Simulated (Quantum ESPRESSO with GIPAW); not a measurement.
# 27Al and 15N NMR of AlN, calculated

Wanted: NMR shieldings for each site of AlN.

Main program and level: Quantum ESPRESSO with GIPAW 8.0dev (patched build); DFT, PBEsol, plane-wave PAW (pslibrary 1.0.0 recipes), scalar-relativistic, GIPAW; a patched development version of the program.

### Step 1. The structure

Symmetry: P6_3mc, No. 186, hexagonal system. The conventional cell has a = 3.113 Å, b = 3.113 Å, c = 4.981 Å, α = 90.00°, β = 90.00°, γ = 120.00°. Nearest to Al lie 4 N at 1.89 to 1.90 Å. Nearest to N lie 4 Al at 1.89 to 1.90 Å. Farther neighbours and most contacts between anions are not listed.

The cell is an entry of the Crystallography Open Database; it need not be the form that is stable at ambient conditions.

This structure had its atoms relaxed beforehand (DFT, PBEsol, plane-wave PAW (pslibrary 1.0.0 recipes), Quantum ESPRESSO with GIPAW), starting from the database entry, since shieldings follow bond lengths closely.

### Step 2. Ground state

GIPAW is a response on top of the ground state, so the wavefunctions come first. Their errors pass straight into the induced current, hence the tight threshold. No empty states are asked for: the response is solved without them. The mesh has a spacing of 0.34 Å⁻¹ at most. The PAW files were made with ld1.x from the pslibrary 1.0.0 recipes, with GIPAW reconstruction switched on.

scf.in reads:

```
&control
  calculation = 'scf'
  prefix = 'x'
  outdir = './tmp/'
  pseudo_dir = './'
/
&system
  ibrav = 0
  nat = 4
  ntyp = 2
  ecutwfc = 55
  ecutrho = 340
  nbnd = 8
/
&electrons
  conv_thr = 1.0d-10
  mixing_beta = 0.7
  electron_maxstep = 100
/
ATOMIC_SPECIES
  Al 26.982 Al.pbesol-n-kjpaw_psl.1.0.0-gipaw.UPF
  N 14.007 N.pbesol-n-kjpaw_psl.1.0.0-gipaw.UPF
CELL_PARAMETERS angstrom
  3.11300000 0.00000000 0.00000000
  -1.55650000 2.69593708 0.00000000
  0.00000000 0.00000000 4.98100000
ATOMIC_POSITIONS crystal
  Al 0.66666667 0.33333333 0.49898812
  Al 0.33333333 0.66666667 -0.00101188
  N 0.66666667 0.33333333 0.88101188
  N 0.33333333 0.66666667 0.38101188
K_POINTS automatic
  7 7 4 0 0 0
```

Command:

```
$ mpirun -np 4 pw.x -nk 4 -in scf.in > scf.out
```

The log of the run:

```text
[...]
as large as its charge; the limit is 4.5
     Functions over the limit replaced by smooth ones with the moment of the charge, as mend_augmentation asks: 2
     This moves results (see INPUT_PW). Waves and levels in the save fit builds from 8.0dev_s219 on
     using ibrav=0 with symmetry is DISCOURAGED, use correct ibrav instead

     bravais-lattice index     =            0
     lattice parameter (alat)  =       5.8827  a.u.
     unit-cell volume          =     282.0993 (a.u.)^3
     number of atoms/cell      =            4
     number of atomic types    =            2
     number of electrons       =        16.00
     number of Kohn-Sham states=            8
     kinetic-energy cutoff     =      55.0000  Ry
     charge density cutoff     =     340.0000  Ry
     scf convergence threshold =      1.0E-10
     mixing beta               =       0.7000
     number of iterations used =            8  plain     mixing
     Exchange-correlation= SLA-PW-PSX-PSC
                           (   1   4  10   8   0   0   0)
[...]
Al                3.00    26.98200     Al( 1.00)
     N                 5.00    14.00700     N ( 1.00)

     12 Sym. Ops. (no inversion) found ( 6 have fractional translation)
[...]
number of k points=    24
[...]
Dense  grid:    29911 G-vectors     FFT dimensions: (  36,  36,  60)

     Smooth grid:    15489 G-vectors     FFT dimensions: (  27,  27,  48)

     Check: negative core charge=   -0.000002

     Initial potential from superposition of free atoms

     starting charge      15.9956, renormalised to      16.0000
     Starting wfcs are   16 randomized atomic wfcs

     Self-consistent Calculation

     iteration #  1     ecut=    55.00 Ry     beta= 0.70
     Davidson diagonalization with overlap
     ethr =  1.00E-02,  avg # of iterations =  2.0

     total energy              =    -132.54880970 Ry
     estimated scf accuracy    <       1.16530844 Ry

     iteration #  2     ecut=    55.00 Ry     beta= 0.70
     Davidson diagonalization with overlap
     ethr =  7.28E-03,  avg # of iterations =  2.1

     total energy              =    -132.94413624 Ry
     estimated scf accuracy    <       0.77881714 Ry

     iteration #  3     ecut=    55.00 Ry     beta= 0.70
     Davidson diagonalization with overlap
     ethr =  4.87E-03,  avg # of iterations =  2.0

     total energy              =    -133.05221424 Ry
     estimated scf accuracy    <       0.01455290 Ry

[...]
total energy              =    -133.06401100 Ry
[...]
iteration # 21     ecut=    55.00 Ry     beta= 0.70
     Davidson diagonalization with overlap
     ethr =  3.63E-11,  avg # of iterations =  2.0

     total energy              =    -133.06401100 Ry
     estimated scf accuracy    <          6.3E-09 Ry

     iteration # 22     ecut=    55.00 Ry     beta= 0.70
     Davidson diagonalization with overlap
     ethr =  3.63E-11,  avg # of iterations =  2.2

     End of self-consistent calculation
     [one-electron energies left out]

!    total energy              =    -133.06401100 Ry
     total all-electron energy =     -1188.047695 Ry
     estimated scf accuracy    <          8.0E-11 Ry

     The total energy is the sum of the following terms:
     one-electron contribution =      -1.20622663 Ry
     hartree contribution      =      11.26163215 Ry
     xc contribution           =     -16.97557796 Ry
     ewald contribution        =     -43.48687900 Ry
     one-center paw contrib.   =     -82.65695957 Ry

     convergence has been achieved in  22 iterations
[...]
JOB DONE.
```

The job ended after 11 s (4 MPI ranks of Arm Neoverse V1, shared host; peak memory 0.54 GiB; 43 s of CPU time).

It converged in 22 cycles to an estimated accuracy of 8e-11 Ry, on 24 irreducible k-points.

### Step 3. GIPAW: job nmr

The job finds the current that a weak uniform field induces (applied as a long wave, q_gipaw) and the field that this current makes at each nucleus. On atoms with p or d valence electrons much of the paramagnetic part arises close to the nucleus, where the PAW partial waves rebuild the true states. pawproj makes the reconstruction use the PAW data sets' own projectors.

nmr.in reads:

```
&inputgipaw
  job = 'nmr'
  prefix = 'x'
  tmp_dir = './tmp/'
  restart_mode = 'from_scratch'
  verbosity = 'low'
  q_gipaw = 0.01
  spline_ps = .true.
  conv_threshold = 1.0d-11
  use_nmr_macroscopic_shape = .false.
  pawproj(1) = .true.
  pawproj(2) = .true.
/
```

Command:

```
$ mpirun -np 4 gipaw.x -in nmr.in > nmr.out
```

The log of the run:

```text
[banner, memory and clock lines left out]
[a note of our patched build left out]

     Parallelizing q-star over 1 images

     IMPORTANT: XC functional enforced from input :
     Exchange-correlation= PBESOL
                           (   1   4  10   8   0   0   0)
     Any further DFT definition will be discarded
     Please, verify this is what you really want

     In N.pbesol-n-kjpaw_psl.1.0.0-gipaw.UPF the largest augmentation function (projectors 1 and 4, L = 1) is 9.4 times
     as large as its charge; the limit is 4.5
     Functions over the limit replaced by smooth ones with the moment of the charge, as in the saved run: 2

     Check: negative core charge=   -0.000002
[...]
WARNING: some symmetry operations do not permute x, y and z, so the susceptibility and the shape term are
     wrong: all shieldings move alike (in wurtzite BN nosym gave 13 and 6 ppm more at 3 and 6 points an axis).
     Run pw.x with nosym, and raise the mesh until the susceptibility stays

     alpha_pv=     30.3657 eV

     spline_ps is .false., expect some extrapolation errors

     q-space interpolation up to    66.00 Rydberg

     GIPAW job: nmr
     NMR macroscopic correction: no
[...]
Computing the magnetic susceptibility     isolve=0    ethr=  0.1000E-10
     Starting from scratch
     k-point #    1 of    24      pool #  1    cpu time:       0.7
[...]
End of magnetic susceptibility calculation

     f-sum rule (1st term):
           -15.7295          0.0000          0.0000
            -0.0000        -15.7295         -0.0000
             0.0000          0.0000        -15.7139

     f-sum rule (2nd term):
            -0.2324         -0.0000          0.0000
            -0.0000         -0.2324         -0.0000
             0.0000          0.0000         -0.2340

     f-sum rule (should be   -15.9474):
           -15.9619          0.0000          0.0000
            -0.0000        -15.9619         -0.0000
             0.0000          0.0000        -15.9479

[... susceptibilities left out ...]
     Contributions to the NMR chemical shifts: -------------------------------

     Macroscopic shape contribution in ppm:                    0.00
             0.0000          0.0000          0.0000
             0.0000          0.0000          0.0000
             0.0000          0.0000          0.0000

     Core contribution in ppm:

     Atom  1  Al  pos: (  0.500000  0.288675  0.798413)  core sigma:         765.91
     Atom  2  Al  pos: ( -0.000000  0.577350 -0.001619)  core sigma:         765.91
     Atom  3  N   pos: (  0.500000  0.288675  1.409676)  core sigma:         235.22
     Atom  4  N   pos: ( -0.000000  0.577350  0.609643)  core sigma:         235.22

     Bare contribution in ppm:

     Atom  1  Al  pos: (  0.500000  0.288675  0.798413)  bare sigma:         -20.95
[...]
Atom  2  Al  pos: ( -0.000000  0.577350 -0.001619)  bare sigma:         -20.95
[...]
Atom  3  N   pos: (  0.500000  0.288675  1.409676)  bare sigma:           3.34
[...]
Atom  4  N   pos: ( -0.000000  0.577350  0.609643)  bare sigma:           3.34
[...]
Diamagnetic contribution in ppm:

     Atom  1  Al  pos: (  0.500000  0.288675  0.798413)  dia sigma:           2.46
[...]
Atom  2  Al  pos: ( -0.000000  0.577350 -0.001619)  dia sigma:           2.46
[...]
Atom  3  N   pos: (  0.500000  0.288675  1.409676)  dia sigma:           6.83
[...]
Atom  4  N   pos: ( -0.000000  0.577350  0.609643)  dia sigma:           6.83
[...]
Paramagnetic contribution in ppm:

     Atom  1  Al  pos: (  0.500000  0.288675  0.798413)  para sigma:        -308.45
[...]
Atom  2  Al  pos: ( -0.000000  0.577350 -0.001619)  para sigma:        -308.45
[...]
Atom  3  N   pos: (  0.500000  0.288675  1.409676)  para sigma:         -83.45
[...]
Atom  4  N   pos: ( -0.000000  0.577350  0.609643)  para sigma:         -83.45
[...]
Paramagnetic US occ-occ contribution in ppm:

     Atom  1  Al  pos: (  0.500000  0.288675  0.798413)  para_oo sigma:          -1.50
[...]
Atom  2  Al  pos: ( -0.000000  0.577350 -0.001619)  para_oo sigma:          -1.50
[...]
Atom  3  N   pos: (  0.500000  0.288675  1.409676)  para_oo sigma:          -0.52
[...]
Atom  4  N   pos: ( -0.000000  0.577350  0.609643)  para_oo sigma:          -0.52
[...]
Paramagnetic US L_R Q_R contribution in ppm:

     Atom  1  Al  pos: (  0.500000  0.288675  0.798413)  para_lq sigma:           2.32
[...]
Atom  2  Al  pos: ( -0.000000  0.577350 -0.001619)  para_lq sigma:           2.32
[...]
Atom  3  N   pos: (  0.500000  0.288675  1.409676)  para_lq sigma:         -51.87
[...]
Atom  4  N   pos: ( -0.000000  0.577350  0.609643)  para_lq sigma:         -51.87
[...]
Total NMR chemical shifts in ppm: ---------------------------------------
     (adopting the Simpson convention for anisotropy and asymmetry)-----------

     Atom  1  Al  pos: (  0.500000  0.288675  0.798413)  Total sigma:         439.79
           445.5013          0.0000         -0.0000
             0.0000        445.5013          0.0000
            -0.0000          0.0000        428.3679

     Al      1    anisotropy:    -17.13    eta:    0.0000
[...]
Atom  2  Al  pos: ( -0.000000  0.577350 -0.001619)  Total sigma:         439.79
[... its tensor is left out ...]
     Atom  3  N   pos: (  0.500000  0.288675  1.409676)  Total sigma:         109.55
           106.3920         -0.0000         -0.0000
            -0.0000        106.3920          0.0000
            -0.0000          0.0000        115.8644

     N       3    anisotropy:      9.47    eta:    0.0000
[...]
Atom  4  N   pos: ( -0.000000  0.577350  0.609643)  Total sigma:         109.55
[... its tensor is left out ...]
```

Wall time 43 s (4 MPI ranks); peak memory 0.27 GiB.

The f-sum rule is met to 0.014 of 15.9 (0.09 %). Converged shieldings require that this miss be small, but a small miss does not prove them. gipaw.x warns that with these symmetry operations the susceptibility and the shape term are unreliable; the other terms are not touched. This build smooths some augmentation functions of the files as it reads them, which, it says, moves results; by how much was not measured here.

From the symmetric part of each tensor, with principal values σ11 ≤ σ22 ≤ σ33: σ_iso is their mean, the span is σ33 − σ11 and the skew 3(σ_iso − σ22)/span. (gipaw.x prints an anisotropy in another convention.)

| site | atom no. | atoms in cell | σ_iso (ppm) | span (ppm) | skew |
| --- | --- | --- | --- | --- | --- |
| Al | 1 | 2 | 439.8 | 17.1 | -1.00 |
| N | 3 | 2 | 109.5 | 9.5 | 1.00 |

The macroscopic shape term is switched off. For a spherical sample the valence susceptibility of this run would add about 7 ppm to every site, a rough estimate, since the susceptibility converges slowly and lacks part of the PAW terms, above all in hexagonal and trigonal cells. Differences within the crystal don't depend on it, but shieldings of different compounds can't be compared to better than a few ppm without it.

An axis of order three or more runs through Al and N, so two principal values coincide and the skew is ±1. In this run the largest span is that of Al (site symmetry 3m), with principal values 428.4, 445.5 and 445.5 ppm.

How the isotropic values are made up (ppm). The core part is that of the free atom's core; bare is the current of the smooth valence states; the last two are what the PAW spheres add to the diamagnetic and the paramagnetic current:

| site | core | bare | reconstruction, dia | reconstruction, para |
| --- | --- | --- | --- | --- |
| Al | 765.9 | -20.9 | 2.5 | -307.6 |
| N | 235.2 | 3.3 | 6.8 | -135.8 |

27Al also has a quadrupolar coupling here. It is not given: on PAW files the efg job of this gipaw.x leaves out the augmentation charge of neighbouring atoms and can miss by tens of per cent.

### Step 4. NMR parameters by site

Covalently bonded atoms count as neighbours within 1.18 times the sum of their radii. Otherwise a cation's neighbours lie within 1.2 times its shortest bond (1.3 for large cations, each anion's radius taken off where they differ), and an anion's are the cations that count it.

| site | atom no. | atoms in cell | surroundings | bonds (Å) | σ_iso (ppm) |
| --- | --- | --- | --- | --- | --- |
| Al | 1 | 2 | AlN4 | 1.89 to 1.90 | 439.8 |
| N | 3 | 2 | bound to Al4 | 1.89 to 1.90 | 109.5 |

Simulated spectrum: 15N static powder, 9.4 T (40.6 MHz), lines broadened by 1 ppm; the axis counts ppm from the isotropic position of N, as −Δσ; rigid lattice, with dipolar and J couplings left out.

offset (ppm), intensity and a bar:
```
      7.5       0.00 
      7.0       0.00 
      6.4       0.01 
      5.8       0.01 
      5.3       0.01 
      4.8       0.02 #
      4.2       0.06 ##
      3.7       0.30 #########
      3.1       0.90 ###########################
      2.8       1.00 ##############################
      2.5       0.91 ###########################
      2.0       0.67 ####################
      1.4       0.54 ################
      0.9       0.46 ##############
      0.3       0.41 ############
     -0.2       0.38 ###########
     -0.8       0.35 ###########
     -1.3       0.33 ##########
     -1.9       0.31 #########
     -2.4       0.29 #########
     -3.0       0.28 ########
     -3.5       0.26 ########
     -4.1       0.25 ########
     -4.6       0.24 #######
     -5.2       0.23 #######
     -5.7       0.20 ######
     -6.3       0.12 ####
     -6.9       0.03 #
     -7.4       0.01 
     -8.0       0.00 
     -8.5       0.00 
     -9.0       0.00 
     -9.6       0.00 
    -10.2       0.00 
    -10.7       0.00
```

Most prominent maxima (ppm: height): 2.8: 1.00.

### Step 5. Outcome

* 27Al shielding without shape term: 439.8 ppm
* 15N shielding without shape term: 109.5 ppm

**Reading.** 27Al has one site (AlN4), with isotropic shielding 439.8 ppm (shape term left out). A shift needs a reference, δ = σ_ref − σ, fixed on measured compounds; for 27Al of this kind at this level too few were at hand, or they scattered too widely about a line, so none is given. No sound run at another cutoff or mesh is at hand, so convergence rests on the f-sum rule and on experience with these files. This build of gipaw.x prints that it is not audited and that its numbers are no references by themselves. It also reports spline_ps as false although the input sets it; why was not traced.

[Banner, clock, file and message-heading lines were taken out of the pw.x and gipaw.x logs.]

[Logs are printed without paths, hosts, clocks, repeated set-up lines and the standing remarks that a program may print on its own settings, such as how far it seeks lower states.]

[Hosts, paths, dates, database ids (printed as entryN), source tags and the programs' standing remarks are cut or masked in the printed files.]

[Where no reference line passes its bar on scatter, no shift is given, so a measured shift of this compound may stand uncompared.]
